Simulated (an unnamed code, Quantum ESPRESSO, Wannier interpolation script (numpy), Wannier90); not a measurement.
## FeCo: intrinsic Hall effects

Wanted: a Wannier model of FeCo with spin–orbit coupling, checked against the run, and its Hall response.

Main program and level: unnamed code; PBEsol, plane waves, spinors with spin–orbit coupling; Wannier interpolation.

This is a report of a sequence of runs, with most program output left out.

## Step 1: Set-up

The structure is orthorhombic, space group Cmmm (No. 65). The conventional cell has a = 2.833 Å, b = 4.014 Å, c = 3.995 Å, α = 90.00°, β = 90.00°, γ = 90.00°. Fe has 4 Co at 2.45 Å and 4 Fe at 2.46 Å nearest. Nearest to Co lie 4 Fe at 2.45 Å and 4 Co at 2.46 Å. Farther neighbours are not listed.

The cell is taken from the Materials Project. The cell comes from a database of computed structures and need not be a phase that has been made.

## Step 2: Self-consistent run

Anomalous and spin Hall currents need spin–orbit coupling here, so the states are spinors from the start. The run fixes the density and the energy scale for the windows of the Wannier step. With the coupling on, the direction of the moments lowers the symmetry and decides which components may be finite. A path through the zone is solved too, as a test for the model.

Starting order: parallel moments, majority spin along (0.00, 0.00, 1.00).

Input file input.yaml:

```yaml
crystal:
  lattice:
    - [1.41672541, -2.00724855, 0.0]
    - [1.41672541, 2.00724855, 0.0]
    - [0.0, 0.0, 3.99452023]
  atoms:
    - { symbol: Fe, position: [0.5, 0.5, 0.5], spin: 2.8, spin_axis: [0.0, 0.0, 1.0] }
    - { symbol: Co, position: [0.0, 0.0, 0.0], spin: 2.0, spin_axis: [0.0, 0.0, 1.0] }
kpoints:
  mp_grid: { grid: [9, 9, 5] }
  band_path:
    path:
      - [0.0, 0.0, 0.0]
      - [-0.5, 0.5, 0.0]
      - [-0.3745400597, 0.6254599403, 0.0]
      - [0.3745400597, 0.3745400597, 0.0]
      - [0.0, 0.0, 0.0]
      - [0.0, 0.0, 0.5]
    npoints: 15
scf:
  occupations: { method: fermi_dirac, width: 0.05 }
  n_extra_bands: 21
  max_iter: 120
hamiltonian:
  xc: pbesol
  pseudopotentials: { kind: nc_fr }
magnetization:
  noncollinear: true
  spin_orbit: true
basis:
  ecutwfc: 1040.0
output:
  write_bands: true
  eigenvalues: true
checkpoint:
  write: ck
```

Launch:

```
dft run input.yaml --threads 2 --pin off --max-ram 6144MiB --backend cpu --events-out ev --progress --plain --runs-dir out
```

Wall time 90 s (2 threads of Arm Neoverse V1, shared host); peak memory 0.69 GiB.

Read from the output:

- Fermi energy: 18.59 eV
- magnetization: 4.312 μB

Spin moment about the atom, smooth weight 0.5 Å wide by atom:

```tsv
atom	x (μB)	y (μB)	z (μB)	size
Fe1	0.00	0.00	2.54	2.54
Co2	0.00	0.00	1.76	1.76
```

The run ends ferromagnetic, in the typed pattern.

The cutoff lies under the one recommended for these potentials, to save time; total energies need not be converged at it.

## Step 3: The Wannier set

Hall sums need up to millions of k-points, far too many to solve directly. Wannier functions carry the Hamiltonian from a coarse mesh to any point. States in the frozen window are kept exactly on the mesh, and the wide outer window gives the s and p orbitals states to project on.

Trial orbitals: Fe 4s, Fe 4p, Fe 3d, Co 4s, Co 4p and Co 3d (36 spinor functions). The windows are counted from the Fermi energy of the run before: outer to 48.0 eV above it, frozen to 3.0 eV.

input.yaml, the sections that differ from step 2:

```yaml
kpoints:
  mp_grid: { grid: [9, 9, 5] }
checkpoint:
  read: ck
  post_process_only: true
output:
  wannier:
    kmesh: [6, 6, 4]
    projections:
      - { species: Fe, l: s, shell: 4 }
      - { species: Fe, l: p, shell: 4 }
      - { species: Fe, l: d, shell: 3 }
      - { species: Co, l: s, shell: 4 }
      - { species: Co, l: p, shell: 4 }
      - { species: Co, l: d, shell: 3 }
    seedname: w
    disentanglement:
      window: [9.36, 66.59]
      frozen_window: [9.36, 21.59]
      conv_tol: 1.0e-07
      mix: 1.0
    minimise: true
    conv_tol: 1.0e-05
    max_iter: 1500
    write_tb: true
    ahc: { kmesh: [18, 18, 12], sigma_tolerance_s_per_cm: 10.0 }
# crystal, scf, hamiltonian, magnetization, basis: as in step 2
```

The job ended after 6.7 min (2 threads; peak memory 1.7 GiB).

Numbers from this step:

```
gauge-invariant spread                         : 20.13 Å²
total spread                                   : 24.98 Å²
line searches of the spread                    : 46
subspace iterations                            : 46
mean miss of frozen states between mesh points : 0.004449 eV
```

w.ahc.toml

```text
mesh = [18, 18, 12]
sigma_tolerance_s_per_cm = 10.0
# the errors of sigma are of its sum over the zone: they say nothing of the Wannier model that is summed
dis_n_iter = 46
dis_converged = true
minimise_n_iter = 46
minimise_converged = true
minimise_end = "settled"
b_vectors_match_mmn = true
fermi_source = "both-meshes"

[[fermi]]
fermi_ev = 18.5792
sigma_source = "wannier-interpolation"
sigma_s_per_cm = [1.0958, -0.9631, -797.6397]

[fermi.scan]
fermi_ev = 18.5792
bz_sum = "stratified"
sigma_s_per_cm = [1.0958, -0.9631, -797.6397]
sigma_error_s_per_cm = [3.9605, 3.8994, 4.6974]
stratified_sigma_s_per_cm = [1.0958, -0.9631, -797.6397]
stratified_standard_error_s_per_cm = [3.9605, 3.8994, 4.6974]
near_crossing_error_s_per_cm = 9.8282
filled_states_min_max = [15, 21]
cells_refined = 1279

[fermi.scan.terms_ang2]
omega_bar = [-0.0000, -0.0000, -0.0017]
d_a = [0.0003, 0.0000, 0.0044]
d_d = [-0.0013, 0.0008, 0.7417]
```

The run warns that some states missed the solver's threshold; the test on the path below shows whether that reached the model.

## Step 4: Sums over the zone

The Berry curvature peaks sharply where spin–orbit coupling splits states near the Fermi energy, so the sum is repeated on finer meshes, and a temperature smooths the occupation step.

A script picks the subspace from the projections, lowers the spread by a short descent, and takes spin and orbital operators from the orthonormalised projections. Pairs of states closer than 0.02 eV are damped in the spin and orbital sums (the key broadening serves the optics alone). Meshes are rounded to multiples of the Wannier mesh, and the results are averaged over the point group, which imposes its zeros and equalities. The tops of the windows are set anew from the energies on the Wannier mesh. Vectors are given as (σ_yz, σ_zx, σ_xy). The axis is that of the majority spin, which the programs print as a positive magnetization (up less down electrons); the magnetic moment of electrons points against their spin, so papers that count along it give the other sign.

Input file berry.in:

```
seed = w
model = projections
fermi_energy = 18.59346
temperature = 300
threads = 2
electrons = 17
moments = -0.000 0.000 2.538  0.000 -0.000 1.758
meshes = 18 18 12  36 36 24  54 54 36
reduce_mesh = true
outer_window = 9.36 64.73
frozen_window = 9.36 21.59
subspace_iterations = 15
spread_steps = 150
start = atomic
broadening = 0.1
plane = -0.5 -0.5 -0.0  1 0 0  0 1 0
plane_points = 61
node_window = 0.2
node_mesh = 14
tight_binding_limit = true
bands_file = bands.tsv
path = 0 0 0  -0.5 0.5 0  -0.37454006 0.62545994 0  0.37454006 0.37454006 0  0 0 0  0 0 0.5
check_window = 1.5
```

Launch:

```
python berry.py berry.in
```

It took 92 s on 2 threads; peak memory 0.72 GiB; 2.4 min of CPU time.

Counting electrons on the dense mesh moves the Fermi energy by -33 meV from the typed one; the mesh and smearing of the self-consistent run and the miss of the model all enter. All sums of the script use the moved value.

The model follows the run's bands within 1.5 eV of the Fermi energy to 9.0 meV r.m.s. and 63 meV at worst, inside the 50 and 400 meV that were set as limits.

Wannier model against the run's bands. The electronic bands at the labelled points (eV, zero at the Fermi level of the self-consistent run; # counts the bands kept):

```tsv
point	#13	#14	#15	#16	#17	#18	#19	#20
Γ	-1.56	-1.09	-1.00	-0.80	-0.42	-0.10	0.00	0.35
0.47 of the way	-1.77	-1.62	-1.40	-1.04	-0.54	0.15	0.38	0.66
Y	-0.68	-0.28	-0.18	-0.09	0.70	1.05	1.17	1.71
0.47 of the way	-0.90	-0.77	-0.73	0.74	1.17	1.17	1.25	1.41
C0	-1.49	-1.49	-1.04	0.62	0.67	0.82	1.20	1.39
0.53 of the way	-1.76	-1.64	-1.47	-1.22	0.03	0.52	1.24	1.29
Σ0	-1.49	-1.49	-1.04	0.62	0.67	0.82	1.20	1.39
0.47 of the way	-1.69	-1.61	-1.15	-0.83	-0.76	-0.73	-0.08	0.65
Γ	-1.56	-1.09	-1.00	-0.80	-0.42	-0.10	0.00	0.35
0.47 of the way	-1.59	-1.56	-1.23	-0.95	-0.83	-0.81	-0.75	0.24
Z	-1.80	-1.77	-1.61	-1.60	-1.16	-0.85	-0.28	-0.02
```

The same for DFT:

```tsv
point	#13	#14	#15	#16	#17	#18	#19	#20
Γ	-1.56	-1.09	-1.00	-0.80	-0.42	-0.10	0.00	0.35
Y	-0.68	-0.28	-0.18	-0.09	0.70	1.05	1.17	1.71
C0	-1.50	-1.50	-1.05	0.61	0.66	0.81	1.20	1.39
Σ0	-1.50	-1.50	-1.05	0.61	0.66	0.81	1.20	1.39
Γ	-1.56	-1.09	-1.00	-0.80	-0.42	-0.10	0.00	0.35
Z	-1.80	-1.77	-1.61	-1.60	-1.16	-0.85	-0.28	-0.02
```

On the meshes from coarse to fine the Hall conductivity along the spin axis at 300 K reads -656, -869 and -811 S/cm. The last step changes it by about 7 %.

On the meshes from coarse to fine the spin Hall component z:xy at 300 K reads -19, -186 and -137 (hbar/e) S/cm. The last step changes it by about 35 %, so the sum is not converged.

T = 300 K, mesh [54, 54, 36]. Table of anomalous Hall conductivity, xy by shift of the Fermi energy, zero at the neutral filling:

shift of the Fermi energy (eV), anomalous Hall conductivity, xy (S/cm) and a bar from the least value:
```
    -1.50       -511 ############
    -1.35       -502 ############
    -1.20       -678 #########
    -1.05       -758 #######
    -0.95       -692 ########
    -0.80       -795 ######
    -0.65       -985 ###
    -0.50      -1120 
    -0.35       -531 ###########
    -0.20       -461 #############
    -0.05       -720 ########
     0.00       -811 ######
     0.05       -856 #####
     0.20       -902 ####
     0.35       -232 #################
     0.50       -112 ####################
     0.65       -319 ################
     0.80       -204 ##################
     0.95       -122 ###################
     1.05        -38 #####################
     1.20        151 #########################
     1.35        -43 #####################
     1.50        416 ##############################
```

T = 300 K, mesh [54, 54, 36]. The spin Hall conductivity, z:xy by shift of the Fermi energy, zero at the neutral filling:

```tsv
shift of the Fermi energy (eV)	spin Hall conductivity, z:xy ((hbar/e) S/cm)
-1.50	475
-1.35	90.2
-1.20	-112
-1.05	106
-0.95	272
-0.80	248
-0.65	204
-0.50	138
-0.35	13.1
-0.20	-28.4
-0.05	-117
0.00	-137
0.05	-136
0.20	-59.1
0.35	80.4
0.50	5.6
0.65	-7.7
0.80	-5
0.95	76.8
1.05	81.6
1.20	231
1.35	79.9
1.50	300
```

The orbital current is built from atom-centred L of all projected shells; its size, and at times its sign, hang on that choice and on the model.

T = 300 K, mesh [54, 54, 36]. Orbital Hall conductivity, z:xy against shift of the Fermi energy, zero at the neutral filling:

```tsv
shift of the Fermi energy (eV)	orbital Hall conductivity, z:xy ((hbar/e) S/cm)
-1.50	3915
-1.40	3700
-1.35	3439
-1.25	2913
-1.20	2774
-1.10	2599
-1.00	2395
-0.95	2252
-0.85	2202
-0.75	2161
-0.70	2027
-0.60	2076
-0.55	2060
-0.45	1840
-0.35	1463
-0.30	1501
-0.20	1690
-0.10	1838
-0.05	1884
0.00	1943
0.05	2036
0.10	2139
0.20	2208
0.30	2289
0.35	2186
0.45	1897
0.55	1162
0.60	938
0.70	788
0.75	732
0.85	577
0.95	924
1.00	1271
1.10	1909
1.20	2261
1.25	2468
1.35	2557
1.40	2374
1.50	1813
```

Sign(Ω) log10(1 + |Ω|/Å²), Ω along z of the filled states over k along [1.0, 0.0, 0.0] and k along [0.0, 1.0, 0.0].

Ten even steps from '_' (-0.07) to '@' (0.90), each cell a mean:
```
----::..................::::::::::::....................::--
::::........__............::--++++--::....................::
............__..............::====::--::::..................
..............................................__............
....______..................................______..........
............::::::::::........................____..........
..............::..--==::..................::................
..............::--**==::............______..........::::....
................::::::................____..........==::::..
::::::..................::::......__..................**::::
::::--......................__........................@@::::
::::@@........................__......................--::::
::::**..................__......::::..................::::::
..::::==..........____................::::::................
....::::..........______............::==**--::..............
................::..................::==--..::..............
..........____........................::::::::::............
..........______..................................______....
............__..............................................
..................::::--::====::..............__............
::....................::--++++--::............__........::::
--::....................::::::::::::..................::----
```
Columns: k along [1.0, 0.0, 0.0] from -0.5 to 0.5; rows upwards: k along [0.0, 1.0, 0.0] from -0.5 to 0.5.

Touching points found near the Fermi energy:

```tsv
k1	k2	k3	lower band of the model	E - EF (eV)	Chern number (0: line or unresolved)
0.3118	0.3144	0	16	0.001	0
-0.35	0.1657	-0.5	19	-0.038	0
0.1657	-0.35	-0.5	19	-0.038	0
0.2572	0.2572	-0.234	17	-0.018	0
0.2572	0.2572	0.234	17	-0.018	0
-0.4167	0.2197	-0.5	17	0.164	0
0.2197	-0.4167	-0.5	17	0.164	0
-0.0035	0.0152	0	18	0	0
0.3644	-0.1937	-0.5	17	-0.039	0
-0.1937	0.3644	-0.5	17	-0.039	0
0.0905	0.2141	0	18	-0.159	0
0.2141	0.0905	0	18	-0.159	0
0.0037	0.0116	0	18	0.018	0
0.1756	-0.3677	0.5	18	0.011	0
-0.3677	0.1756	0.5	18	0.011	0
0.211	-0.3442	-0.5	19	-0.049	0
-0.3442	0.211	-0.5	19	-0.049	0
0.239	-0.239	0.1944	18	0.167	1
-0.239	0.239	0.1944	18	0.167	1
0.239	-0.239	-0.1944	18	0.167	-1
-0.239	0.239	-0.1944	18	0.167	-1
0.2931	-0.4287	0	16	-0.079	0
-0.4287	0.2931	0	16	-0.079	0
-0.4771	0.4885	0	15	-0.101	0
```

Lorentzian half width 0.1 eV; sound only where both levels lie in the frozen window. Interband conductivity against photon energy:

```tsv
photon energy (eV)	Re xx (S/cm)	Re yy (S/cm)	Re zz (S/cm)	Re xy (S/cm)	Im xy (S/cm)
0.000	2713	2705	5549	-515	0
0.500	2686	3155	2845	-273	-104
1.000	4359	4376	4047	-222	-155
1.500	6087	5386	5690	-205	-215
2.000	6573	6716	6631	-113	-316
2.500	6805	7299	7901	45	-270
3.000	7508	7001	7523	82	-166
3.500	6602	6914	6494	95	-125
4.000	4401	4471	4657	83	-91
4.500	3420	3062	3166	80	-67
5.000	3177	2941	2947	70	-55
5.500	3213	3182	3120	83	-48
6.000	2939	3106	3002	97	-29
```

## Step 5: The same on the program's own minimised functions

The Hall conductivity doesn't hang on the choice of functions if both span the same states, so a second set is a check.

Input file berry.in:

```
seed = w
model = tb_file
fermi_energy = 18.59346
temperature = 300
threads = 2
electrons = 17
moments = -0.000 0.000 2.538  0.000 -0.000 1.758
meshes = 18 18 12  36 36 24
all_quantities = false
reduce_mesh = true
bands_file = bands.tsv
path = 0 0 0  -0.5 0.5 0  -0.37454006 0.62545994 0  0.37454006 0.37454006 0  0 0 0  0 0 0.5
check_window = 1.5
```

Launch:

```
python berry.py berry.in
```

Run time: 10 s. Hardware: 2 threads; peak memory 0.4 GiB.

This step gave:

```
miss along the path near the Fermi energy, r.m.s. : 0.004911 eV
total spread                                      : 24.98 Å²
```

On the same mesh the Hall value goes from -869 to -844 S/cm, a change of 2.8 %, so on this mesh it hardly hangs on this choice. The Nernst value goes from 0.58 to 1.2 A/(m K).

## Step 6: A variant

One choice of the model is changed to see whether the results hang on it: another start of the spread descent.

berry.in: that of step 5 with these lines changed.

```diff
@@ -1,3 +1,3 @@
 seed = w
-model = tb_file
+model = projections
 fermi_energy = 18.59346
@@ -8,4 +8,9 @@
 meshes = 18 18 12  36 36 24
-all_quantities = false
 reduce_mesh = true
+outer_window = 9.36 64.73
+frozen_window = 9.36 21.59
+subspace_iterations = 15
+spread_steps = 150
+broadening = 0.1
+start = sp3
 bands_file = bands.tsv
```

Launch:

```
python berry.py berry.in
```

Wall time 58 s (2 threads); peak memory 0.72 GiB.

This step gave:

| Property | Result |
| --- | --- |
| gauge-invariant spread | 20.68 Å² |
| miss along the path near the Fermi energy, r.m.s. | 0.007203 eV |
| miss along the path near the Fermi energy, largest | 0.04880 eV |
| total spread | 25.74 Å² |

On the same mesh the Hall value goes from -869 to -837 S/cm, a change of 3.6 %, so on this mesh it hardly hangs on this choice. The Nernst value goes from 0.58 to 0.84 A/(m K).

## Step 7: A variant

The frozen window is ended under the Fermi energy on purpose, to show what it protects.

berry.in: that of step 6 with these lines changed.

```diff
@@ -10,7 +10,7 @@
 outer_window = 9.36 64.73
-frozen_window = 9.36 21.59
 subspace_iterations = 15
 spread_steps = 150
+start = atomic
 broadening = 0.1
-start = sp3
+frozen_window = 9.36 18.09
 bands_file = bands.tsv
```

Launch:

```
python berry.py berry.in
```

Run time: 36 s. Hardware: 2 threads; peak memory 0.71 GiB.

Numbers from this step:

* gauge-invariant spread: 20.47 Å²
* miss along the path near the Fermi energy, r.m.s.: 0.05103 eV
* miss along the path near the Fermi energy, largest: 0.1752 eV
* total spread: 33.43 Å²

The miss along the path goes from 9.0 to 51 meV r.m.s. This model isn't held to the run's states at the Fermi energy, so its sums don't count.

## Step 8: By hand

The volume an atom is 11.36 Å³, and its cube root, d = 2.25 Å, serves as a length scale. One conductance quantum over that length gives (e²/h)/d = 3.874×10⁻⁵ S / 2.25×10⁻⁸ cm = 1722 S/cm. The computed -811 S/cm is -0.47 of that. For a sample with a resistivity of 50 μΩ cm (σ = 2×10⁴ S/cm, a value assumed for the example) the Hall angle would be -811/20000 = -4.1 %.

## Step 9: Summary of results

- state: ferromagnetic
- anomalous Hall conductivity at 300 K (yz, zx, xy): 0, 0, -811 S/cm
- anomalous Nernst conductivity at 300 K: 0, 0, 0.88 A/(m K), in doubt
- spin Hall conductivity z:xy (spin:current,field) at 300 K: -137 (hbar/e) S/cm
- Wannier functions: 36, miss along the path 9.0 meV r.m.s. near the Fermi energy

What this shows: At 300 K the intrinsic Hall conductivity along the spin axis is -811 S/cm. The spin Hall conductivity z:xy is -137 (hbar/e) S/cm (in doubt, see below). Within ±1.0 eV this spin Hall component is largest in size, about 349, with the Fermi energy shifted by -0.90 eV, and it changes sign in that range; away from zero shift the mesh wasn't checked. Two sets of Wannier functions give Hall values 2.8 % apart on the same mesh. In doubt: the Nernst value (not converged in the mesh) and the spin Hall value (not converged in the mesh; on the coarsest mesh the averaging over the point group removed a part that isn't small against it). A shift of the Fermi energy by ±0.1 eV moves the largest component between -1062 and -574 S/cm, so doping, disorder or another functional can change it much. Leaving out the off-diagonal position elements (the tight-binding limit) moves the Hall vector by 0.32 %. The curvature is concentrated in small spots (up to 271 Å² on the map), which is why the sums need dense meshes. The search found 4 touching points with a Chern number within 0.2 eV of the Fermi energy; their charges sum to +0. The program's own scan, at 0 K and at its own Fermi energy (+19 meV from the script's), gives (1, -1, -798) S/cm (its stated error, up to 4.7, counts the sum alone), 124 S/cm from the script's 0 K value on the finest mesh. The script's fixed mesh converges poorly at 0 K, and the two use different Wannier functions. In the results only the spin Hall component with the spin along the moments is given; where spin–orbit splittings are small, it also hangs on the damping of close pairs (0.02 eV here). Only the intrinsic part is computed; wherever there are carriers, scattering adds side-jump and skew parts of either sign. The typed magnetic state was kept; it was not shown to be the lowest, and a real sample may order otherwise. The cell comes from a database of computed structures and need not be a phase that has been made.

[Logs and program files are shortened in this print: banners, set-up blocks, solver, clock and traceback lines can be left out without a mark of their own.]

[Logs are printed without paths, hosts, clocks, repeated set-up lines and the standing remarks that a program may print on its own settings, such as how far it seeks lower states.]

[Hosts, paths, dates, database ids (printed as entryN), source tags and the programs' standing remarks are cut or masked in the printed files.]

[Where a cell is said to come from a database of computed structures, the database is the Materials Project.]

[Lattice constants of own cells that a recipe calls measured were typed without a cited source.]

[This study's Quantum ESPRESSO runs used version 7.5.]
